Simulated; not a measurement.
# SiC (F-43m): I_C, q = +1, part 2 of 2

One charge state (+1) of a substitutional impurity in SiC (F-43m), run in a cell of 54 host atoms with 1 C taken out and 1 I put in.

Plane-wave PAW DFT, r2SCAN; relaxation and single points of a defect supercell at fixed charge in a uniform background.

So far: Set-up; Geometry, r2SCAN.

**2. Geometry, r2SCAN (continued)**

Level of this step: plane-wave PAW DFT, r2SCAN; relaxation of all atoms of a defect supercell at fixed charge in a uniform background; PAW set soft_1.

Step by step:

```
step  energy less that of the first step (eV)  largest force component (eV/Å)
   1                                   0.0000                         18.3204
   2                                 -13.1201                          8.0531
   3                                 -19.8531                          2.6954
   4                                 -21.1492                          0.3572
   5                                 -21.1777                          0.3135
   6                                 -21.2036                          0.0448
   7                                 -21.2042                          0.0420
   8                                 -21.2044                          0.0144
   9                                 -21.2046                          0.0188
  10                                 -21.2051                          0.0573
  11                                 -21.1842                          0.3665
  12                                 -21.2057                          0.0697
  13                                 -21.2064                          0.0798
  14                                 -21.2072                          0.0884
  15                                 -21.0130                          0.8889
  16                                 -21.2086                          0.0646
  17                                 -21.1928                          0.2093
  18                                 -21.2049                          0.2223
  19                                 -21.2110                          0.0260
  20                                 -21.2108                          0.0557
  21                                 -21.2112                          0.0104
  22                                 -21.2113                          0.0059
```

Relaxation steps 11, 15, 17, 18, 20 were tried and not accepted.

The atoms that moved most (Å, from the sites as typed, ahead of the random displacement, the mean shift of all atoms taken out):

```
atom      dx      dy      dz  length
Si45  -0.379   0.377   0.377   0.654
Si27  -0.260  -0.277  -0.277   0.470
Si33   0.276  -0.276   0.258   0.468
Si29   0.276   0.257  -0.276   0.467
 I28  -0.043   0.046   0.046   0.077
 C46   0.041   0.027   0.027   0.056
 C40  -0.026   0.031  -0.039   0.056
 C44  -0.026  -0.039   0.031   0.056
```

The largest force component ends at 0.0059 eV/Å, within the tolerance of 0.02 eV/Å. The energy fell by 21.21 eV, counted from the randomly displaced start.

Neighbours of I28 at the end:

```csv
atom,distance (Å)
Si29,2.380
Si33,2.380
Si27,2.386
Si45,2.463
C46,3.056
C44,3.060
C40,3.060
C34,3.118
C30,3.118
C32,3.118
C24,3.119
C26,3.120
C22,3.121
```

Among the atoms that came to bonding distance: Si45–Si3 2.55 Å (from 3.08); Si45–Si7 2.55 Å (from 3.08); Si45–Si9 2.54 Å (from 3.08).

**3. Single point on the relaxed structure**

This run also reports how far each state near the gap is spread.

Contents of qp1.point/input.yaml:

```yaml
crystal:
  checkpoint: "../qp1.relax.run"
  host: checkpoint
total_charge: 1
basis:
  ecutwfc: 500
  xc_grid: 2
hamiltonian:
  xc: r2scan
  pseudopotentials: { kind: paw, paw: { folder: soft_1 } }
kpoints:
  mp_grid: { grid: [2, 2, 2], shift: [0.5, 0.5, 0.5] }
scf:
  occupations: { method: fixed }
  max_iter: 80
output:
  forces: true
  eigenvalues: true
  charged_corrections:
    epsilon: 7.06
    static_epsilon: 10.43
    defect_position: [0.416667, 0.416667, 0.416667]
  eigenstates: { localisation: true }
  populations: true
  band_densities: [{ bands: [v1, v1] }, { bands: [c1, c1] }]
  write_density: true
  write_potential: true
  volumetric_format: npy
checkpoint:
  read: "../qp1.relax.run"
  write: "../qp1.point.run"
  compress: false
  write_wavefunctions: false
  write_every: 100000
```

Run with:

```bash
$ dft run input.yaml --threads 4 --pin off --max-ram 7536MiB --backend cpu --events-out ev --progress --plain --runs-dir out
```

Numbers of over 12 decimals in the logs are rounded to 6 here.

The program printed:

```text
[...]
crystal.checkpoint: the structure is that of <dir>, a `relax` run, at its step 22: its result, under r2scan at a charge of 1 e; 54 atoms read, 0 with a starting moment; crystal.structure_sha256 for this input is
[...]
Crystal: 54 atoms, lattice volume = 558.142 Å³
Basis set: ecut = 500 eV, 14163 PW (Γ), exchange–correlation on 144×144×144 points (8 copies of the dense FFT grid, shifted against one another)
Bands: 168, of which v1, the nominal top of the filled ones, is band 114 counted from 1 (113 counted from 0)
Symmetry: 1 space group operations
[...]
k-points: 4 of 8 (time reversal used)
[...]
SCF iter   1: F=—  HF=-31344.154240 eV  |F-HF|=—  |Δ(HF+E_count)|=         —  Δρ=1.88e-6  dr2=1.72e-8  dr2_τ=2.00e-10  ethr=2.40e-11  ⟨swp⟩=3.0  Hψ=1586  notcnv=0
[...]
SCF iter   2: F=-31344.154240 eV  HF=-31344.154240 eV  |F-HF|=6.17e-9  |Δ(HF+E_count)|=   9.06e-9  Δρ=1.24e-6  dr2=7.74e-9  dr2_τ=6.58e-11  ethr=7.56e-12  ⟨swp⟩=8.8  Hψ=3593  notcnv=0
SCF 1 converged in 2 iterations: F = -31344.154240 eV  dr2 = 7.74e-9
[...]
SCF converged after 2 iterations
Free energy (F): -31344.154240 eV
[...]
Internal energy: -31344.154240 eV  (E = F + TS)
E sigma→0 (E₀):  -31344.154240 eV
Fermi energy:    11.651545 eV
[...]
--- Forces (eV/Å), atoms counted from 1 ---
  atom   1  Si    -0.00002300     0.00074870    -0.00007182
  atom   2  C      0.00114194     0.00009909     0.00053948
  [... 19 atoms left out ...]
  atom  22  C      0.00154569    -0.00059134     0.00031263
  [... 3 atoms left out ...]
  atom  26  C      0.00188637     0.00096189     0.00020010
  atom  27  Si    -0.00450365    -0.00361048    -0.00287446
  atom  28  I     -0.00019022    -0.00444395    -0.00580520
  atom  29  Si    -0.00094930    -0.00268423     0.00065909
  [... 2 atoms left out ...]
  atom  32  C      0.00230554    -0.00073452     0.00104869
  atom  33  Si    -0.00259398     0.00109399    -0.00423738
  atom  34  C      0.00125281    -0.00030458     0.00170924
  [... 9 atoms left out ...]
  atom  44  C      0.00118876     0.00004722    -0.00214734
  atom  45  Si     0.00041220     0.00009027     0.00059957
  [... 9 atoms left out ...]
  max |Σ_I F_I| component: 2.08e-3 eV/Å
--- Charged-cell corrections in eV (Makov–Payne, q = +1.000 e, ε = 7.060 of the electrons, 10.430 with the ions) ---
[...]
E_corr1          = +0.357746  (monopole, q²α_M/2εL)
  F Makov-Payne    = n/a  (the rows are of the electrons' constant alone; dft place-levels tells what screens the charge)
[...]
--- Band table (eV) ---
[...]
[... further k-points left out ...]
--- Löwdin populations: 54 sites ---
  site symbol       q [e]
     0     Si      2.9382
     1      C      4.9652
  [... 19 atoms left out ...]
    21      C      4.9718
  [... 3 atoms left out ...]
    25      C      4.9718
    26     Si      3.0772
    27      I     16.1761
    28     Si      3.0766
  [... 2 atoms left out ...]
    31      C      4.9731
    32     Si      3.0766
    33      C      4.9732
  [... 9 atoms left out ...]
    43      C      4.9767
    44     Si      3.1767
  [... 9 atoms left out ...]
  spilling = 0.011046 (of n_electrons = 228.000000)
--- Band densities, each state counted as filled ---
  window                                       electrons  max residual (eV)  cut levels
  bands: [v1, v1]                               2.000000             3.2e-9           0
  bands: [c1, c1]                               2.000000             4.1e-5           0
```

Wall time 26 s (4 threads of Arm Neoverse V1, shared host); peak memory 2.5 GiB; 1.7 min of CPU time.

States next to the filling edge at the first k-point, on the run's own zero (eigenstates.tsv). The participation number counts the atoms that a state is spread over, of 54; bands count from 0.

```csv
spin,band,energy (eV),occupation,participation,largest share on,share
both,108,9.184,2.00,35.0,C46,0.07
both,109,9.363,2.00,37.9,I28,0.05
both,110,9.418,2.00,32.2,I28,0.07
both,111,9.838,2.00,39.9,C24,0.04
both,112,9.870,2.00,35.1,I28,0.06
both,113,11.652,2.00,16.1,Si45,0.20
both,114,12.136,0.00,33.9,Si33,0.07
both,115,12.353,0.00,31.3,Si29,0.08
both,116,12.979,0.00,28.1,Si27,0.12
both,117,13.303,0.00,43.8,I28,0.04
both,118,13.321,0.00,41.5,I28,0.05
```

Under r2SCAN at the first k-point of a 2×2×2 shifted mesh, the highest filled state is spread over 16 of 54 atoms, and the lowest empty one, 0.48 eV above it, is spread over 34 of 54 atoms.

Löwdin populations of the atoms near the centre, and their excess over far atoms of the same element, which can also hold differences between inequivalent host sites (the log counts sites from 0):

```
atom  distance from the centre (Å)  electrons  excess
 I28                          0.08     16.176       -
Si33                          2.35      3.077   0.129
Si27                          2.35      3.077   0.130
Si29                          2.36      3.077   0.129
Si45                          2.54      3.177   0.229
 C26                          3.11      4.972   0.004
 C32                          3.11      4.973   0.005
 C22                          3.12      4.972   0.004
```

Smooth density of the highest filled band in the ac plane at fractional y = 0.417, through the centre, with atoms of C and I within 0.45 Å of it.

Values in units of 1e-2 Å⁻³, 13 rows by 16 columns, each cell a mean:
```
0.6 0.3 0.1 0.6 0.9 0.4 0.1 0.1 0.1 0.2 0.6 0.5 0.1 0.2 0.5 0.6
0.5 0.2 0.1 0.2 0.3 0.2 0.2 0.1 0.1 0.1 0.1 0.1 0.1 0.1 0.1 0.2
1.1 1.3 0.4 0.2 0.1 0.2 0.7 0.6 0.1 0.1 0.1 0.3 0.4 0.2 0.1 0.1
0.2 0.3 0.3 0.2 0.2 0.3 0.4 0.3 0.1 0.1 0.1 0.3 0.4 0.1 0.1 0.1
0.4 0.1 0.2 0.4 0.6 0.4 0.2 0.1 0.2 0.7 0.8 0.2 0.2 0.1 0.1 0.4
0.3 0.2 0.1 0.2 0.4 0.3 0.1 0.1 0.2 0.5 1.0 0.6 0.1 0.1 0.1 0.2
0.4 0.2 0.1 0.1 0.2 0.2 0.3 0.7 0.3 0.1 0.3 0.6 0.4 0.2 0.0 0.2
1.7 1.3 0.2 0.2 0.1 0.2 0.1 0.3 0.6 0.1 0.5 1.3 2.3 1.4 0.3 0.3
0.6 1.0 0.3 0.2 0.3 0.2 0.2 0.6 0.5 0.2 0.9 1.2 1.3 0.9 0.5 0.4
0.5 0.1 0.1 0.2 0.2 0.3 0.1 0.2 0.2 0.2 1.0 0.8 0.1 0.4 0.3 0.4
0.9 0.5 0.1 0.2 0.2 0.2 0.3 0.1 0.1 0.1 0.6 1.4 0.5 0.6 0.6 0.2
1.6 1.4 0.6 0.3 0.1 0.2 0.5 0.3 0.1 0.2 0.2 0.9 2.2 0.6 0.2 0.2
1.3 1.1 1.1 1.2 0.8 0.3 0.5 0.3 0.1 0.5 0.9 0.8 0.8 1.3 0.6 0.6
```
Columns run along a (9.2 Å), rows up along c (9.2 Å). Atoms in or near the plane, at fractional coordinates: C at (0.08, 0.08), C at (0.08, 0.42), C at (0.08, 0.75), C at (0.42, 0.08), I at (0.43, 0.41), C at (0.42, 0.75), C at (0.75, 0.08), C at (0.75, 0.42), C at (0.75, 0.75).

Smooth density of the lowest empty band in the ac plane at fractional y = 0.417, through the centre, with atoms of C and I within 0.45 Å of it.

Ten steps, logarithmic in the rise over the least value, from '_' (0.03 × 1e-2 Å⁻³) to '@' (3.86 × 1e-2 Å⁻³), each cell a mean:
```
**++==::::==******++++==----==++++****++==--====++**
++====--::::--==++++--::::::--==========--::....::==
++++--------..::++++==::....::::--------::....__..==
####++------::::++##**==....::::::------::......::==
##%%%%++::::--::++%%%%**::..::::::--====--......::==
==**##**==::::::==**##**==::::::::::--====--....::::
--++****++========++++++++==::::::..::--==--::::----
++==++**++==================--::::::::::--::..--++++
**++====--::::--====--::::::::::======--::..__::++**
**++==--::....::------::......::==++++==::..__..==++
++++==--------======----::......==****++--..____::==
++++==------++**##**==--==--..__::++####==..____..--
++******====++######**======--::..--**##**--..__..--
**####%%**++++**####**++++++==--==++**%%%%**==--::--
++##%%%%##**++++****++++**++++==++**##@@@@%%##**++==
==++**********++++++====++++====++**####%%##******++
**==--------++++++--::==++++==--==****++======++**##
##**==--------==++==::--==++==..--++**==::====--++##
####++--====----++++==::--==--..::++**++--++**++==**
##%%**----==--::==**++--::------..==####====**++==++
##%%##==::----::++##**==::--====----**%%%%====++==--
**%%##**++++====++%%%%**++====++++++**%%@@%%==--====
**##**####****++++##%%****++++++****####%%%%##==++++
****++==****##**********++++++++****##**++******++**
```
Columns run along a (9.2 Å), rows up along c (9.2 Å). Atoms in or near the plane, at fractional coordinates: C at (0.08, 0.08), C at (0.08, 0.42), C at (0.08, 0.75), C at (0.42, 0.08), I at (0.43, 0.41), C at (0.42, 0.75), C at (0.75, 0.08), C at (0.75, 0.42), C at (0.75, 0.75).

Valence density in the ac plane at fractional y = 0.417, through the centre, with atoms of C and I within 0.45 Å of it. It is the smooth field of the valence electrons, not physical close to the nuclei.

Ten steps, logarithmic in the rise over the least value, from '_' (0 e/Å³) to '@' (13 e/Å³), each cell a mean:
```
::::--------::::..::--------::::..::::--------::::..
::::..........::::::::........::::::::::........::::
----::..____..::------::______..::----::..______..--
====--::..__..::--====--::______::======::..____..--
++++++==::....::--++++++--::__..::==++++==--..__..--
==++++++==::::::--++++++++--::..::==++++++==--....--
==++++++==--::::--==++++++==--::::--++++++++==--::::
--========--::::::--========--::::::--========--::::
::::::::::::::::::::::::::::::::..::::------::::::..
::::..........::::::::..........::::::::........::::
----::______..::------::..____..::----::..______..::
====--::______::--++++==::..____::======--..____..--
++++++--::__..::==##@@%%**--..__::==++++==--..__..--
++++++++--::..::==##@@@@%%++::..::--++++++==--::::--
==++++++==--::::--++%%@@@@##--::::--==++++++==--::--
--========--::::::--++##%%**==::::::--========--::::
::::--------::::::::----====--::::::::--------::::..
::::........::::::::::::::::::..::::::::::......::::
----::..____..::----::..______....::--::::..____..::
====--::____..::--====--..______::--====--..____..--
==++++==::....::--++++==--..____::==++++==--......--
==++++++==::..::--++++++++--::..::==++++++==--::..--
==++++++++--::::--==++++++==--::::--++++++++==--::::
--========----::::--==++====--::::----==++====--::::
```
Columns run along a (9.2 Å), rows up along c (9.2 Å). Atoms in or near the plane, at fractional coordinates: C at (0.08, 0.08), C at (0.08, 0.42), C at (0.08, 0.75), C at (0.42, 0.08), I at (0.43, 0.41), C at (0.42, 0.75), C at (0.75, 0.08), C at (0.75, 0.42), C at (0.75, 0.75).

From the caveats of place-levels on the r2SCAN run of this state at a 2×2×2 shifted mesh, each cut to its opening words:

- charge +1: it parts from the run at its places by a charge that spreads by about 2 Å along one vector (1.3 Å or more is wide), by its potential at epsilon 7.06, taken for [...]
- charge +1: its alignment with the host at atomic sites is doubtful: the mean over the far sites moves by -0.0893 eV from their farther parts to their nearer, more than [...]

**4. Summary of results**

```json
{
  "charge": "+1",
  "total moment": "none, the run has no spin polarisation",
  "energy gained in the first finished relaxation of this state as set up": "21.21 eV, from the randomly displaced start",
  "largest displacement from the ideal sites": "0.65 Å",
  "neighbours of I28": "Si 2.38, Si 2.38, Si 2.39, Si 2.46, C 3.06, C 3.06, C 3.06, C 3.12, C 3.12, C 3.12, C 3.12 Å",
  "move of I28 off its site": "0.08 Å",
  "highest filled state at the first k-point": "spread over 16 of 54 atoms",
  "lowest empty state at the first k-point": "0.48 eV above it, spread over 34 of 54 atoms"
}
```

At charge +1 the cell relaxes by 21.21 eV from its start (a figure that depends in part on that start) in its first finished relaxation; after the last one (r2SCAN) atoms stand up to 0.65 Å from the ideal sites; at the first k-point the highest filled state is spread over 16 of 54 atoms and the lowest empty one lies 0.48 eV above it. place-levels (r2SCAN) holds charge +1 at 0 μB (lowest) and 2 μB (0.43 eV over the lowest), and puts (+2/+1) at 1.16 eV and (+1/0) at 1.95 eV (with band filling) (no change of the lowest state) above the valence top, with a gap of 1.71 eV. The energy fell by 21.211 eV from the randomly displaced start; against the sites as typed, Si45 ends farthest off, by 0.65 Å, once the mean shift is taken out. Against a neutral run at the same places, place-levels reads the difference in charge as wide (1.96 Å where it is widest against the cell, wide from 1.31 Å); the carrier so read can be that of either run. What this leaves open: r2SCAN makes the gap too small and tends to spread out bound carriers; spin–orbit coupling, which can matter with heavy atoms, is left out.

[Logs are printed without paths, hosts, clocks, repeated set-up lines and the standing remarks that a program may print on its own settings, such as how far it seeks lower states.]

[Hosts, paths, dates, database ids (printed as entryN), source tags and the programs' standing remarks are cut or masked in the printed files.]

[A defect's name tells the site on which it was built; relaxed atoms can leave that site.]

[For some hosts the program warned that the k-mesh of the response run may be too coarse for force constants and the static dielectric constant; such warnings are not shown here.]
